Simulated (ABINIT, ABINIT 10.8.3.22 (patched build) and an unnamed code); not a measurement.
# LiCl (Fm-3m): one GW calculation in two programs

Aim: repeat a many-body step on LiCl (Fm-3m) in a second program.

Program: ABINIT 10.8.3.22 (patched build) and the unnamed code. Level of theory: LDA and many-body steps on it, plane waves. Results are calculated unless marked as measured.

The database entry behind the starting cell differs from later determinations by our own check (0.1 to 0.3 % short, probably kX units), so it need not match the best structure at ambient conditions.

### 1. Set-up

The structure is cubic, space group Fm-3m (No. 225). The conventional cell has a = 5.130 Å, b = 5.130 Å, c = 5.130 Å, α = 90.00°, β = 90.00°, γ = 90.00°. Nearest to Li lie 6 Cl at 2.56 Å. Cl has 6 Li at 2.56 Å nearest. Farther neighbours and most contacts between anions are not listed.

The cell and positions come from the Crystallography Open Database and are kept as given unless a step says otherwise.

### 2. Empty states on the mesh, 4×4×4 mesh, 176 bands

This step: ABINIT 10.8.3.22 (patched build); DFT, LDA, plane waves, norm-conserving pseudopotentials.

The sums over transitions need many empty states on a uniform mesh; this step solves for them.

Input file run.abi:

```
acell 3*1.0 Angstrom
rprim 
  0.000000000000 2.564770000000 2.564770000000
  2.564770000000 0.000000000000 2.564770000000
  2.564770000000 2.564770000000 -0.000000000000
ntypat 2
znucl 3 17
natom 2
typat 1 2
xred 
  0.000000000000 0.000000000000 0.000000000000
  0.500000000000 0.500000000000 0.500000000000
pp_dirpath "pseudos"
pseudos "Li.upf, Cl.upf"
ecut 33
ngkpt 4 4 4
nshiftk 1
shiftk 0 0 0
kptopt 1
chksymbreak 0
iscf -2
irdden 1
istwfk *1
nband 176
nbdbuf 16
tolwfr 1e-09
nstep 60
prtvol 0
indata_prefix "in"
outdata_prefix "out"
tmpdata_prefix "tmp"
```

Launch:

```sh
$ abinit run.abi > log
```

Numbers of over 12 decimals in the logs are rounded to 6 here.

The log of the run:

```text
.Version 10.8.3.22 of ABINIT. v10.8.2 released Aug 2026.

 Symmetries : space group Fm -3 m (#225); Bravais cF (face-center cubic)
[... echo of the input left out ...]
== DATASET  1 ==================================================================
-   mpi_nproc: 1, omp_nthreads: -1 (-1 if OMP is not activated)

--- !DatasetInfo
iteration_state: {dtset: 1, }
dimensions: {natom: 2, nkpt: 8, mband: 176, nsppol: 1, nspinor: 1, nspden: 1, mpw: 2085, }
cutoff_energies: {ecut:  33.0, pawecutdg:  -1.0, }
[...]
5.45267    5.45267    5.49479    5.59344    5.59344    5.59444    5.59444    5.59444
   5.59653    5.84477    5.84477    5.84477    5.94553    5.94554    6.21449    6.22124
 prteigrs : prtvol=0 or 1, do not print more k-points.

== END DATASET(S) ==============================================================
================================================================================

 -outvars: echo values of variables after computation  --------
            nband         176
             nkpt           8
          spgroup         225
 [... the other variables as echoed above ...]

 Calculation completed.
```

It took 55 s on 1 MPI rank of Arm Neoverse V2, shared host; peak memory 0.1 GiB.

This step gave:

* gap: 5.989 eV
* k of the valence top: 0, 0, 0
* k of the conduction bottom: 0, 0, 0
* least direct gap: 5.989 eV
* k points computed: 8
* lowest point of the top converged band, above the valence top: 148.2925 eV

On this mesh the gap is 5.989 eV.

The density comes from a self-consistent run that is not shown.

### 3. Screening, 4×4×4 mesh, 68 bands, screening to 141.5 eV

The RPA dielectric matrix is built and inverted for each q.

This step: RPA screening on LDA, plane waves, norm-conserving pseudopotentials.

run.abi: that of step 2 with these lines changed.

```diff
@@ -20,10 +20,11 @@
 chksymbreak 0
-iscf -2
-irdden 1
 istwfk *1
-nband 176
-nbdbuf 16
-tolwfr 1e-09
-nstep 60
-prtvol 0
+occopt 1
+irdwfk 1
+optdriver 3
+nband 68
+ecuteps 5.2
+inclvkb 2
+awtr 1
+symchi 1
 indata_prefix "in"
```

Launch:

```sh
$ abinit run.abi > log
```

The log of the run:

```text
.Version 10.8.3.22 of ABINIT. v10.8.2 released Aug 2026.

 Symmetries : space group Fm -3 m (#225); Bravais cF (face-center cubic)
[... echo of the input left out ...]
== DATASET  1 ==================================================================
-   mpi_nproc: 1, omp_nthreads: -1 (-1 if OMP is not activated)

--- !DatasetInfo
iteration_state: {dtset: 1, }
dimensions: {natom: 2, nkpt: 8, mband: 68, nsppol: 1, nspinor: 1, nspden: 1, mpw: 2085, }
cutoff_energies: {ecut:  33.0, pawecutdg:  -1.0, }
electrons: {nelect:   1.00000000E+01, charge:   0.00000000E+00, occopt:   1.00000000E+00, tsmear:   1.00000000E-02, }

 SCREENING: Calculation of the susceptibility and dielectric matrices

 Based on a program developped by R.W. Godby, V. Olevano, G. Onida, and L. Reining.
 Incorporated in ABINIT by V. Olevano, G.-M. Rignanese, and M. Torrent.
.Using double precision arithmetic ; gwpc =  8

[... cell and pseudopotentials left out ...]
--------------------------------------------------------------------------------

 ==== K-mesh for the wavefunctions ====
 Number of points in the irreducible wedge :     8
[... list of points left out ...]
 Together with 48 symmetry operations and time-reversal symmetry
 yields    64 points in the full Brillouin Zone.

 ==== Q-mesh for the screening function ====
 Number of points in the irreducible wedge :     8
[... list of points left out ...]
 Together with 48 symmetry operations and time-reversal symmetry
 yields    64 points in the full Brillouin Zone.

 setmesh: FFT mesh size selected  =    25x   25x   25
          total number of points  =        15625

 vcoul_init : cutoff-mode = AUXILIARY_FUNCTION
 q-points for optical limit:   1
     1)      0.000010    0.000020    0.000030

- screening: taking advantage of time-reversal symmetry
- Maximum band index for partially occupied states nbvw = 5
- Remaining bands to be divided among processors   nbcw = 63
- Number of bands treated by each node ~63

 Number of electrons calculated from density =   10.0000; Expected =   10.0000
 average of density, n =  0.043917
 r_s =    1.7583
 omega_plasma =   20.2148 [eV]

 calculating chi0 at frequencies [eV] :
  1    0.000000E+00    0.000000E+00
  2    0.000000E+00    2.021481E+01

--------------------------------------------------------------------------------
  q-point number  1        q = ( 0.000000, 0.000000, 0.000000) [r.l.u.]
--------------------------------------------------------------------------------
[... chi0 elements left out ...]
 For q-point:  0.000010 0.000020 0.000030
  dielectric constant =   2.9963
  dielectric constant without local fields =   3.5112

  Average fulfillment of the sum rule on Im[epsilon] for q-point    1 :     72.29  [%]
[... wings left out ...]
  q-point number  2        q = ( 0.250000, 0.000000, 0.000000) [r.l.u.]
--------------------------------------------------------------------------------
[... chi0 elements left out ...]
  Average fulfillment of the sum rule on Im[epsilon] for q-point    2 :     81.12  [%]

 [... 6 further q-points ...]
```

It took 12 s on 1 MPI rank; peak memory 0.21 GiB.

Numbers from this step:

| Item | Value |
| --- | --- |
| ε∞ with local fields, on this mesh, along the program's q direction | 2.996 |
| the same without local fields | 3.511 |
| plasma frequency | 20.21 eV |
| plane waves in the screening matrix | 137 |

Local fields lower ε∞ by 15 %. On a Γ-centred mesh this coarse the value itself is usually too large, while a short band sum pulls it down.

### 4. ABINIT, norm-conserving, Godby-Needs plasmon pole

The self-energy is evaluated for the states that the input lists, and the levels follow from it, in one-shot runs by the linearised quasiparticle equation.

This step: G0W0 on LDA, plane waves, norm-conserving pseudopotentials.

run.abi: that of step 3 with these lines changed.

```diff
@@ -23,8 +23,15 @@
 irdwfk 1
-optdriver 3
+optdriver 4
 nband 68
+gwcalctyp 0
+ecutsigx 33
+symsigma 1
+nkptgw 1
+kptgw 
+  0.0000000000 0.0000000000 0.0000000000
+bdgw 
+  3 9
 ecuteps 5.2
-inclvkb 2
-awtr 1
-symchi 1
+irdscr 1
+ppmodel 1
 indata_prefix "in"
```

Launch:

```sh
$ abinit run.abi > log
```

The log of the run:

```text
.Version 10.8.3.22 of ABINIT. v10.8.2 released Aug 2026.

 Symmetries : space group Fm -3 m (#225); Bravais cF (face-center cubic)
[... echo of the input left out ...]
== DATASET  1 ==================================================================
-   mpi_nproc: 1, omp_nthreads: -1 (-1 if OMP is not activated)

--- !DatasetInfo
iteration_state: {dtset: 1, }
dimensions: {natom: 2, nkpt: 8, mband: 68, nsppol: 1, nspinor: 1, nspden: 1, mpw: 2085, }
cutoff_energies: {ecut:  33.0, pawecutdg:  -1.0, }
electrons: {nelect:   1.00000000E+01, charge:   0.00000000E+00, occopt:   1.00000000E+00, tsmear:   1.00000000E-02, }

 SIGMA: Calculation of the GW corrections

 Based on a program developped by R.W. Godby, V. Olevano, G. Onida, and L. Reining.
 Incorporated in ABINIT by V. Olevano, G.-M. Rignanese, and M. Torrent.
.Using double precision arithmetic ; gwpc =  8

[... cell and pseudopotentials left out ...]
--------------------------------------------------------------------------------

 ==== K-mesh for the wavefunctions ====
 Number of points in the irreducible wedge :     8
[... list of points left out ...]
 Together with 48 symmetry operations and time-reversal symmetry
 yields    64 points in the full Brillouin Zone.

 ==== Q-mesh for screening function ====
 Number of points in the irreducible wedge :     8
[... list of points left out ...]
 Together with 48 symmetry operations and time-reversal symmetry
 yields    64 points in the full Brillouin Zone.

 vcoul_init : cutoff-mode = AUXILIARY_FUNCTION
 q-points for optical limit:   1
     1)      0.000010    0.000020    0.000030
 setmesh: FFT mesh size selected  =    36x   36x   36
          total number of points  =        46656

 Number of electrons calculated from density =   10.0000; Expected =   10.0000
 average of density, n =  0.043917
 r_s =    1.7583
 omega_plasma =   20.2148 [eV]

 === KS Band Gaps ===
  >>>> For spin  1
   Minimum direct gap =   5.9890 [eV], located at k-point      :   0.0000  0.0000  0.0000
   Fundamental gap    =   5.9890 [eV], Top of valence bands at :   0.0000  0.0000  0.0000
                                       Bottom of conduction at :   0.0000  0.0000  0.0000
 SIGMA fundamental parameters:
 PLASMON POLE MODEL  1
 number of plane-waves for SigmaX                 2085
 number of plane-waves for SigmaC and W            137
 number of plane-waves for wavefunctions          2085
 number of bands                                    68
 number of independent spin polarizations            1
 number of spinorial components                      1
 number of k-points in IBZ                           8
 number of q-points in IBZ                           8
 number of symmetry operations                      48
 number of k-points in BZ                           64
 number of q-points in BZ                           64
 number of frequencies for dSigma/dE                 9
 frequency step for dSigma/dE [eV]                0.25
 number of omega for Sigma on real axis              0
 max omega for Sigma on real axis  [eV]           0.00
 zcut for avoiding poles [eV]                     0.10

 EPSILON^-1 parameters (SCR file):
 dimension of the eps^-1 matrix on file            137
 dimension of the eps^-1 matrix used               137
 number of plane-waves for wavefunctions          2085
 number of bands                                    68
 number of q-points in IBZ                           8
 number of frequencies                               2
 number of real frequencies                          1
 number of imag frequencies                          1

 matrix elements of self-energy operator (all in [eV])

 Perturbative Calculation

--- !SelfEnergy_ee
iteration_state: {dtset: 1, }
kpoint     : [   0.000,    0.000,    0.000, ]
spin       : 1
KS_gap     :    5.989
QP_gap     :    8.883
Delta_QP_KS:    2.894
data: !SigmaeeData |
     Band     E0 <VxcDFT>   SigX SigC(E0)      Z dSigC/dE  Sig(E)    E-E0       E
        3   0.082 -14.528 -18.906   2.214   0.801  -0.249 -16.261  -1.733  -1.650
        4   0.082 -14.528 -18.906   2.214   0.801  -0.249 -16.261  -1.733  -1.650
        5   0.082 -14.528 -18.906   2.214   0.801  -0.249 -16.261  -1.733  -1.650
        6   6.071  -9.728  -4.830  -3.519   0.843  -0.187  -8.566   1.162   7.233
        7  11.664  -9.876  -4.327  -3.728   0.832  -0.201  -8.360   1.516  13.180
        8  11.664  -9.876  -4.327  -3.728   0.832  -0.201  -8.360   1.516  13.180
        9  11.664  -9.876  -4.327  -3.728   0.832  -0.201  -8.360   1.516  13.180

== END DATASET(S) ==============================================================
================================================================================

 -outvars: echo values of variables after computation  --------
           etotal      0.0000000000E+00
            nband          68
             nkpt           8
          spgroup         225
 [... the other variables as echoed above ...]

 Calculation completed.
```

Run time: 4.5 s. Hardware: 1 MPI rank; peak memory 0.22 GiB.

This step gave:

| Property | Result |
| --- | --- |
| G0W0 gap on the points computed | 8.883 eV |
| starting gap on the mesh | 5.989 eV |
| k of the valence top | 0, 0, 0 |
| k of the conduction bottom | 0, 0, 0 |
| Z at the valence top | 0.801 |
| Z at the conduction bottom | 0.843 |
| least direct G0W0 gap on the computed points | 8.883 eV |

The gap on the mesh goes from 5.99 eV to 8.88 eV, a correction of +2.89 eV.

### 5. Screening, 4×4×4 mesh, 68 bands, screening to 141.5 eV

This step: RPA screening on LDA, plane waves, norm-conserving pseudopotentials.

run.abi: that of step 4 with these lines changed.

```diff
@@ -23,15 +23,14 @@
 irdwfk 1
-optdriver 4
+optdriver 3
 nband 68
-gwcalctyp 0
-ecutsigx 33
-symsigma 1
-nkptgw 1
-kptgw 
-  0.0000000000 0.0000000000 0.0000000000
-bdgw 
-  3 9
 ecuteps 5.2
-irdscr 1
-ppmodel 1
+inclvkb 2
+awtr 1
+symchi 1
+gwcalctyp 2
+nfreqre 16
+freqremax 40 eV
+nfreqim 8
+spmeth 1
+nomegasf 120
 indata_prefix "in"
```

Launch:

```sh
$ abinit run.abi > log
```

The log of the run:

```text
.Version 10.8.3.22 of ABINIT. v10.8.2 released Aug 2026.

 Symmetries : space group Fm -3 m (#225); Bravais cF (face-center cubic)
[... echo of the input left out ...]
== DATASET  1 ==================================================================
-   mpi_nproc: 1, omp_nthreads: -1 (-1 if OMP is not activated)

--- !DatasetInfo
iteration_state: {dtset: 1, }
dimensions: {natom: 2, nkpt: 8, mband: 68, nsppol: 1, nspinor: 1, nspden: 1, mpw: 2085, }
cutoff_energies: {ecut:  33.0, pawecutdg:  -1.0, }
electrons: {nelect:   1.00000000E+01, charge:   0.00000000E+00, occopt:   1.00000000E+00, tsmear:   1.00000000E-02, }

 SCREENING: Calculation of the susceptibility and dielectric matrices

 Based on a program developped by R.W. Godby, V. Olevano, G. Onida, and L. Reining.
 Incorporated in ABINIT by V. Olevano, G.-M. Rignanese, and M. Torrent.
.Using double precision arithmetic ; gwpc =  8

[... cell and pseudopotentials left out ...]
--------------------------------------------------------------------------------

 ==== K-mesh for the wavefunctions ====
 Number of points in the irreducible wedge :     8
[... list of points left out ...]
 Together with 48 symmetry operations and time-reversal symmetry
 yields    64 points in the full Brillouin Zone.

 ==== Q-mesh for the screening function ====
 Number of points in the irreducible wedge :     8
[... list of points left out ...]
 Together with 48 symmetry operations and time-reversal symmetry
 yields    64 points in the full Brillouin Zone.

 setmesh: FFT mesh size selected  =    25x   25x   25
          total number of points  =        15625

 vcoul_init : cutoff-mode = AUXILIARY_FUNCTION
 q-points for optical limit:   1
     1)      0.000010    0.000020    0.000030

- screening: taking advantage of time-reversal symmetry
- Maximum band index for partially occupied states nbvw = 5
- Remaining bands to be divided among processors   nbcw = 63
- Number of bands treated by each node ~63

 Number of electrons calculated from density =   10.0000; Expected =   10.0000
 average of density, n =  0.043917
 r_s =    1.7583
 omega_plasma =   20.2148 [eV]

 calculating chi0 at frequencies [eV] :
  1    0.000000E+00    0.000000E+00
  2    2.666667E+00    0.000000E+00
  3    5.333333E+00    0.000000E+00
[...]
23    0.000000E+00    5.148360E+01
 24    0.000000E+00    7.248947E+01

--------------------------------------------------------------------------------
  q-point number  1        q = ( 0.000000, 0.000000, 0.000000) [r.l.u.]
--------------------------------------------------------------------------------
[... chi0 elements left out ...]
  [... further frequencies ...]

 No. of calculated frequencies >  15, stop printing
 For q-point:  0.000010 0.000020 0.000030
  dielectric constant =   3.0036
  dielectric constant without local fields =   3.5212

  Average fulfillment of the sum rule on Im[epsilon] for q-point    1 :     72.29  [%]
[... wings left out ...]
  q-point number  2        q = ( 0.250000, 0.000000, 0.000000) [r.l.u.]
--------------------------------------------------------------------------------
[... chi0 elements left out ...]
  [... further frequencies ...]

 No. of calculated frequencies >  15, stop printing
  Average fulfillment of the sum rule on Im[epsilon] for q-point    2 :     81.12  [%]

 [... 6 further q-points ...]
```

Wall time 19 s (1 MPI rank); peak memory 0.25 GiB.

This step gave:

- ε∞ with local fields, on this mesh, along the program's q direction: 3.004
- the same without local fields: 3.521
- plasma frequency: 20.21 eV
- plane waves in the screening matrix: 137

(Part 1 of 2 ends here.)

[Paths, hosts, dates, memory and timing lines, banners, echoed tables and standing remarks are left out of the program output.]

[Logs are printed without paths, hosts, clocks, repeated set-up lines and the standing remarks that a program may print on its own settings, such as how far it seeks lower states.]

[Runs of the session that timed out or met a known fault of the program may be left out.]

[Hosts, paths, dates, database ids (printed as entryN), source tags and the programs' standing remarks are cut or masked in the printed files.]

[G0W0 gaps are taken among the corrected bands and points alone; a level outside them can change the order at an edge.]

[Where the unnamed code stands beside ABINIT at settings called matched, ABINIT's density can come from a denser mesh and the files from another edition; pairs whose starting gaps differed by over 0.03 eV were left out, so agreement reads better than it is.]
